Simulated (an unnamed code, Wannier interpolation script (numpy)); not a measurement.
**ZrCu: Hall response under strain**

How sensitive is the Hall response of ZrCu to the lattice?

Program: the unnamed code. Level of theory: LDA, plane waves, spinors with spin–orbit coupling; Wannier interpolation. Results are calculated unless marked as measured.

This is a report of a sequence of runs, with most program output left out.

### 1. The structure

Symmetry: Pm-3m, No. 221, cubic system. The conventional cell has a = 3.253 Å, b = 3.253 Å, c = 3.253 Å, α = 90.00°, β = 90.00°, γ = 90.00°. Nearest to Zr lie 8 Cu at 2.82 Å. Nearest to Cu lie 8 Zr at 2.82 Å. Farther neighbours are not listed.

The cell is taken from the Materials Project. The cell comes from a database of computed structures and need not be a phase that has been made.

### 2. Self-consistent run, the unnamed code

Without spin–orbit coupling the spin Hall conductivity of a non-magnetic crystal vanishes, so the run uses two-component states. It also sets the energy scale for the windows of the Wannier step. A path through the zone is solved too, as a test for the model.

File input.yaml:

```yaml
crystal:
  lattice:
    - [3.25266425, 0.0, 0.0]
    - [0.0, 3.25266425, 0.0]
    - [0.0, 0.0, 3.25266425]
  atoms:
    - { symbol: Zr, position: [0.5, 0.5, 0.5] }
    - { symbol: Cu, position: [0.0, 0.0, 0.0] }
kpoints:
  mp_grid: { grid: [7, 7, 7] }
  band_path:
    path:
      - [0.0, 0.0, 0.0]
      - [0.0, 0.5, 0.0]
      - [0.5, 0.5, 0.0]
      - [0.0, 0.0, 0.0]
      - [0.5, 0.5, 0.5]
      - [0.0, 0.5, 0.0]
    npoints: 15
scf:
  occupations: { method: fermi_dirac, width: 0.05 }
  n_extra_bands: 23
  max_iter: 120
hamiltonian:
  xc: lda
magnetization:
  noncollinear: true
  spin_orbit: true
output:
  write_bands: true
  eigenvalues: true
checkpoint:
  write: ck
```

On the command line:

```sh
> dft run input.yaml --threads 4 --pin off --max-ram 9216MiB --backend cpu --events-out ev --progress --plain --runs-dir out
```

Run time: 4.7 s. Hardware: 4 threads of Intel Xeon Platinum 8488C (Sapphire Rapids), shared host; peak memory 0.58 GiB.

Read from the output:

```
Fermi energy : 14.95 eV
```

The run, held to time reversal, converged; its Fermi energy lies at 14.95 eV on this program's zero.

### 3. The Wannier set

Hall sums need up to millions of k-points, far too many to solve directly. Wannier functions carry the Hamiltonian from a coarse mesh to any point. States in the frozen window are kept exactly on the mesh, and the wide outer window gives the s and p orbitals states to project on.

Trial orbitals: Zr 5s, Zr 5p, Zr 4d, Cu 4s, Cu 4p and Cu 3d (36 spinor functions). The windows are counted from the Fermi energy of the run before: outer to 37.3 eV above it, frozen to 3.0 eV.

input.yaml, the sections that differ from step 2:

```yaml
kpoints:
  mp_grid: { grid: [7, 7, 7] }
checkpoint:
  read: ck
output:
  wannier:
    kmesh: [4, 4, 4]
    projections:
      - { species: Zr, l: s, shell: 5 }
      - { species: Zr, l: p, shell: 5 }
      - { species: Zr, l: d, shell: 4 }
      - { species: Cu, l: s, shell: 4 }
      - { species: Cu, l: p, shell: 4 }
      - { species: Cu, l: d, shell: 3 }
    seedname: w
    disentanglement: { window: [7.57, 52.28], frozen_window: [7.57, 17.95] }
# crystal, scf, hamiltonian, magnetization: as in step 2
```

Elapsed: 9.5 s, on 4 threads; peak memory 0.78 GiB.

The run warns that some states missed the solver's threshold; the test on the path below shows whether that reached the model.

The run wrote the overlaps, projections and energies for the next step.

### 4. Interpolation on dense meshes

The spin Berry curvature peaks sharply where spin–orbit coupling splits states near the Fermi energy, so the sum is repeated on finer meshes, and a temperature smooths the occupation step.

A script picks the subspace from the projections, lowers the spread by a short descent, and takes spin and orbital operators from the orthonormalised projections. Pairs of states closer than 0.02 eV are damped in the spin and orbital sums (the key broadening serves the optics alone). Meshes are rounded to multiples of the Wannier mesh, and the results are averaged over the point group, which imposes its zeros and equalities. The tops of the windows are set anew from the energies on the Wannier mesh. The key l_leaves_out drops the listed p shells from the orbital operator. 

File berry.in:

```
seed = w
model = projections
fermi_energy = 14.94742
temperature = 300
threads = 4
electrons = 15
meshes = 24 24 24  52 52 52  76 76 76
reduce_mesh = true
outer_window = 7.57 51.10
frozen_window = 7.57 17.95
subspace_iterations = 15
spread_steps = 150
start = atomic
l_leaves_out = 2 5  # p shells of the metals
broadening = 0.1
bands_file = bands.tsv
path = 0 0 0  0 0.5 0  0.5 0.5 0  0 0 0  0.5 0.5 0.5  0 0.5 0
check_window = 1.5
```

On the command line:

```sh
> python berry.py berry.in
```

Elapsed: 30 s, on 4 threads; peak memory 0.33 GiB.

Counting electrons on the dense mesh moves the Fermi energy by +41 meV from the typed one; the mesh and smearing of the self-consistent run and the miss of the model all enter. All sums of the script use the moved value.

The model follows the run's bands within 1.5 eV of the Fermi energy to 30 meV r.m.s. and 113 meV at worst, inside the 50 and 400 meV that were set as limits.

On the meshes from coarse to fine the spin Hall component z:xy at 300 K reads 148, 153 and 150 (hbar/e) S/cm. The last step changes it by about 2 %, so at the Fermi energy the sum has settled for this model.

T = 300 K, mesh [76, 76, 76]. Table of spin Hall conductivity, z:xy = x:yz = y:zx by shift of the Fermi energy, zero at the neutral filling:

shift of the Fermi energy (eV), spin Hall conductivity, z:xy = x:yz = y:zx ((hbar/e) S/cm) and a bar from the least value:
```
    -1.50        173 #############################
    -1.40        175 #############################
    -1.35        177 #############################
    -1.25        178 #############################
    -1.20        179 #############################
    -1.10        182 #############################
    -1.00        185 ##############################
    -0.95        187 ##############################
    -0.85        192 ##############################
    -0.75        197 ##############################
    -0.70        196 ##############################
    -0.60        195 ##############################
    -0.55        195 ##############################
    -0.45        188 ##############################
    -0.35        174 #############################
    -0.30        170 #############################
    -0.20        160 #############################
    -0.10        153 ############################
    -0.05        151 ############################
     0.00        150 ############################
     0.05        150 ############################
     0.10        130 ############################
     0.20         23 ########################
     0.30       -123 ###################
     0.35       -184 #################
     0.45       -197 ################
     0.55       -188 #################
     0.60       -175 #################
     0.70       -194 #################
     0.75       -203 ################
     0.85       -128 ###################
     0.95       -101 ####################
     1.00       -146 ##################
     1.10       -254 ###############
     1.20       -276 ##############
     1.25       -284 #############
     1.35       -332 ############
     1.40       -409 #########
     1.50       -675
```

### 5. Self-consistent run, the unnamed code

The cell is changed (volume strain +0.060, counted from the unstrained cell), and the chain is run anew.

The cell differs from the one that the last finished run ended in (a 3.253 → 3.316 Å, b 3.253 → 3.316 Å, c 3.253 → 3.316 Å).

input.yaml, the sections that differ from step 3:

```yaml
crystal:
  lattice:
    - [3.31645818, 0.0, 0.0]
    - [0.0, 3.31645818, 0.0]
    - [0.0, 0.0, 3.31645818]
  atoms:
    - { symbol: Zr, position: [0.5, 0.5, 0.5] }
    - { symbol: Cu, position: [0.0, 0.0, 0.0] }
kpoints:
  mp_grid: { grid: [6, 6, 6] }
  band_path:
    path:
      - [0.0, 0.0, 0.0]
      - [0.0, 0.5, 0.0]
      - [0.5, 0.5, 0.0]
      - [0.0, 0.0, 0.0]
      - [0.5, 0.5, 0.5]
      - [0.0, 0.5, 0.0]
    npoints: 15
output:
  write_bands: true
  eigenvalues: true
checkpoint:
  write: ck
# scf, hamiltonian, magnetization: as in step 3
```

On the command line:

```sh
> dft run input.yaml --threads 4 --pin off --max-ram 9216MiB --backend cpu --events-out ev --progress --plain --runs-dir out
```

Wall time 4.6 s (4 threads); peak memory 0.59 GiB; 17 s of CPU time.

Read from the output:

| Property | Result |
| --- | --- |
| Fermi energy | 13.90 eV |

The run, held to time reversal, converged; its Fermi energy lies at 13.90 eV on this program's zero.

### 6. The Wannier set

The Wannier step is made anew for this run.

Trial orbitals: Zr 5s, Zr 5p, Zr 4d, Cu 4s, Cu 4p and Cu 3d (36 spinor functions). The windows are counted from the Fermi energy of the run before: outer to 35.9 eV above it, frozen to 3.0 eV.

input.yaml, the sections that differ from step 5:

```yaml
kpoints:
  mp_grid: { grid: [6, 6, 6] }
checkpoint:
  read: ck
output:
  wannier:
    kmesh: [4, 4, 4]
    projections:
      - { species: Zr, l: s, shell: 5 }
      - { species: Zr, l: p, shell: 5 }
      - { species: Zr, l: d, shell: 4 }
      - { species: Cu, l: s, shell: 4 }
      - { species: Cu, l: p, shell: 4 }
      - { species: Cu, l: d, shell: 3 }
    seedname: w
    disentanglement: { window: [6.78, 49.81], frozen_window: [6.78, 16.9] }
# crystal, scf, hamiltonian, magnetization: as in step 5
```

It took 9.7 s on 4 threads; peak memory 0.79 GiB.

The run warns that some states missed the solver's threshold; the test on the path below shows whether that reached the model.

The run wrote the overlaps, projections and energies for the next step.

### 7. Interpolation on dense meshes

The script again builds its own model from the overlaps and sums it.

Edit berry.in of step 4 so:

```diff
@@ -2,3 +2,3 @@
 model = projections
-fermi_energy = 14.94742
+fermi_energy = 13.90452
 temperature = 300
@@ -8,4 +8,4 @@
 reduce_mesh = true
-outer_window = 7.57 51.10
-frozen_window = 7.57 17.95
+outer_window = 6.78 48.43
+frozen_window = 6.78 16.90
 subspace_iterations = 15
```

On the command line:

```sh
> python berry.py berry.in
```

Wall time 30 s (4 threads); peak memory 0.33 GiB.

Counting electrons on the dense mesh moves the Fermi energy by +46 meV from the typed one; the mesh and smearing of the self-consistent run and the miss of the model all enter. All sums of the script use the moved value.

The model follows the run's bands within 1.5 eV of the Fermi energy to 29 meV r.m.s. and 107 meV at worst, inside the 50 and 400 meV that were set as limits.

On the meshes from coarse to fine the spin Hall component z:xy at 300 K reads 123, 124 and 121 (hbar/e) S/cm. The last step changes it by about 2 %, so at the Fermi energy the sum has settled for this model.

### 8. Self-consistent run, the unnamed code

The cell is changed (volume strain -0.060, counted from the unstrained cell), and the chain is run anew.

The cell differs from the one that the last finished run ended in (a 3.316 → 3.186 Å, b 3.316 → 3.186 Å, c 3.316 → 3.186 Å).

input.yaml, the sections that differ from step 6:

```yaml
crystal:
  lattice:
    - [3.18626472, 0.0, 0.0]
    - [0.0, 3.18626472, 0.0]
    - [0.0, 0.0, 3.18626472]
  atoms:
    - { symbol: Zr, position: [0.5, 0.5, 0.5] }
    - { symbol: Cu, position: [0.0, 0.0, 0.0] }
kpoints:
  mp_grid: { grid: [7, 7, 7] }
  band_path:
    path:
      - [0.0, 0.0, 0.0]
      - [0.0, 0.5, 0.0]
      - [0.5, 0.5, 0.0]
      - [0.0, 0.0, 0.0]
      - [0.5, 0.5, 0.5]
      - [0.0, 0.5, 0.0]
    npoints: 15
output:
  write_bands: true
  eigenvalues: true
checkpoint:
  write: ck
# scf, hamiltonian, magnetization: as in step 6
```

On the command line:

```sh
> dft run input.yaml --threads 4 --pin off --max-ram 9216MiB --backend cpu --events-out ev --progress --plain --runs-dir out
```

Elapsed: 4.5 s, on 4 threads; peak memory 0.57 GiB.

Numbers from this step:

| Property | Result |
| --- | --- |
| Fermi energy | 16.10 eV |

The run, held to time reversal, converged; its Fermi energy lies at 16.10 eV on this program's zero.

### 9. The Wannier set

Trial orbitals: Zr 5s, Zr 5p, Zr 4d, Cu 4s, Cu 4p and Cu 3d (36 spinor functions). The windows are counted from the Fermi energy of the run before: outer to 38.9 eV above it, frozen to 3.0 eV.

input.yaml, the sections that differ from step 8:

```yaml
kpoints:
  mp_grid: { grid: [7, 7, 7] }
checkpoint:
  read: ck
output:
  wannier:
    kmesh: [4, 4, 4]
    projections:
      - { species: Zr, l: s, shell: 5 }
      - { species: Zr, l: p, shell: 5 }
      - { species: Zr, l: d, shell: 4 }
      - { species: Cu, l: s, shell: 4 }
      - { species: Cu, l: p, shell: 4 }
      - { species: Cu, l: d, shell: 3 }
    seedname: w
    disentanglement: { window: [8.48, 55.0], frozen_window: [8.48, 19.1] }
# crystal, scf, hamiltonian, magnetization: as in step 8
```

Elapsed: 9 s, on 4 threads; peak memory 0.77 GiB.

The run warns that some states missed the solver's threshold; the test on the path below shows whether that reached the model.

The run wrote the overlaps, projections and energies for the next step.

### 10. Sums over the zone

File berry.in:

```
seed = w
model = projections
fermi_energy = 16.09725
temperature = 300
threads = 4
electrons = 15
meshes = 24 24 24  52 52 52  80 80 80
reduce_mesh = true
outer_window = 8.48 54.07
frozen_window = 8.48 19.10
subspace_iterations = 15
spread_steps = 150
start = atomic
l_leaves_out = 2 5  # p shells of the metals
broadening = 0.1
bands_file = bands.tsv
path = 0 0 0  0 0.5 0  0.5 0.5 0  0 0 0  0.5 0.5 0.5  0 0.5 0
check_window = 1.5
```

On the command line:

```sh
> python berry.py berry.in
```

Elapsed: 34 s, on 4 threads; peak memory 0.33 GiB; 1.9 min of CPU time.

Counting electrons on the dense mesh moves the Fermi energy by +45 meV from the typed one; the mesh and smearing of the self-consistent run and the miss of the model all enter. All sums of the script use the moved value.

The model follows the run's bands within 1.5 eV of the Fermi energy to 31 meV r.m.s. and 118 meV at worst, inside the 50 and 400 meV that were set as limits.

On the meshes from coarse to fine the spin Hall component z:xy at 300 K reads 177, 179 and 181 (hbar/e) S/cm. The last step changes it by about 1 %, so at the Fermi energy the sum has settled for this model.

### 11. The runs together

```
                 run  spin Hall conductivity ((hbar/e) S/cm)  miss along the path near the Fermi energy, r.m.s. (eV)  core-minutes
          unstrained                                     150                                                  0.0304           3.0
volume strain +0.060                                     121                                                  0.0292           3.0
volume strain -0.060                                     181                                                  0.0309           3.2
```

The runs together, line z:xy. Table of spin Hall conductivity, z:xy by shift of the Fermi energy, zero at the neutral filling; values in (hbar/e) S/cm:

| shift of the Fermi energy (eV) | unstrained | volume strain +0.060 | volume strain -0.060 |
| --- | --- | --- | --- |
| -1.50 | 173 | 154 | 185 |
| -1.40 | 175 | 158 | 187 |
| -1.30 | 177 | 161 | 190 |
| -1.20 | 179 | 163 | 194 |
| -1.10 | 182 | 166 | 197 |
| -1.00 | 185 | 169 | 202 |
| -0.90 | 189 | 174 | 208 |
| -0.80 | 193 | 178 | 214 |
| -0.65 | 198 | 181 | 216 |
| -0.55 | 195 | 179 | 214 |
| -0.45 | 188 | 174 | 204 |
| -0.35 | 174 | 163 | 194 |
| -0.25 | 164 | 145 | 188 |
| -0.15 | 158 | 132 | 183 |
| -0.05 | 151 | 124 | 182 |
| 0.00 | 150 | 121 | 181 |
| 0.05 | 150 | 118 | 182 |
| 0.15 | 74.3 | 53.3 | 103 |
| 0.25 | -39.7 | -40.2 | -42 |
| 0.35 | -184 | -217 | -164 |
| 0.45 | -197 | -236 | -153 |
| 0.55 | -188 | -197 | -168 |
| 0.65 | -177 | -215 | -166 |
| 0.80 | -177 | -115 | -177 |
| 0.90 | -95.6 | -94.8 | -158 |
| 1.00 | -146 | -201 | -114 |
| 1.10 | -254 | -281 | -205 |
| 1.20 | -276 | -302 | -264 |
| 1.30 | -298 | -388 | -274 |
| 1.40 | -409 | -643 | -300 |
| 1.50 | -675 | -649 | -421 |

The three components z:xy, x:yz and y:zx, in (ħ/e) S/cm:

| run | z:xy | x:yz | y:zx |
| --- | --- | --- | --- |
| unstrained | 150 | 150 | 150 |
| volume strain +0.060 | 121 | 121 | 121 |
| volume strain -0.060 | 181 | 181 | 181 |

### 12. Results

| Property | Result |
| --- | --- |
| spin Hall conductivity z:xy, unstrained | 150 (hbar/e) S/cm |
| spin Hall conductivity z:xy, volume strain +0.060 | 121 (hbar/e) S/cm |
| spin Hall conductivity z:xy, volume strain -0.060 | 181 (hbar/e) S/cm |

In words: The three components, equal by symmetry, span 121 to 181 (ħ/e) S/cm over the 3 runs whose values stand. Atoms moved with the cell and were not relaxed. Only the intrinsic part is computed; wherever there are carriers, scattering adds side-jump and skew parts of either sign. The cell comes from a database of computed structures and need not be a phase that has been made.

[Logs and program files are shortened in this print: banners, set-up blocks, solver, clock and traceback lines can be left out without a mark of their own.]

[Logs are printed without paths, hosts, clocks, repeated set-up lines and the standing remarks that a program may print on its own settings, such as how far it seeks lower states.]

[Hosts, paths, dates, database ids (printed as entryN), source tags and the programs' standing remarks are cut or masked in the printed files.]

[Where a cell is said to come from a database of computed structures, the database is the Materials Project.]

[Lattice constants of own cells that a recipe calls measured were typed without a cited source.]
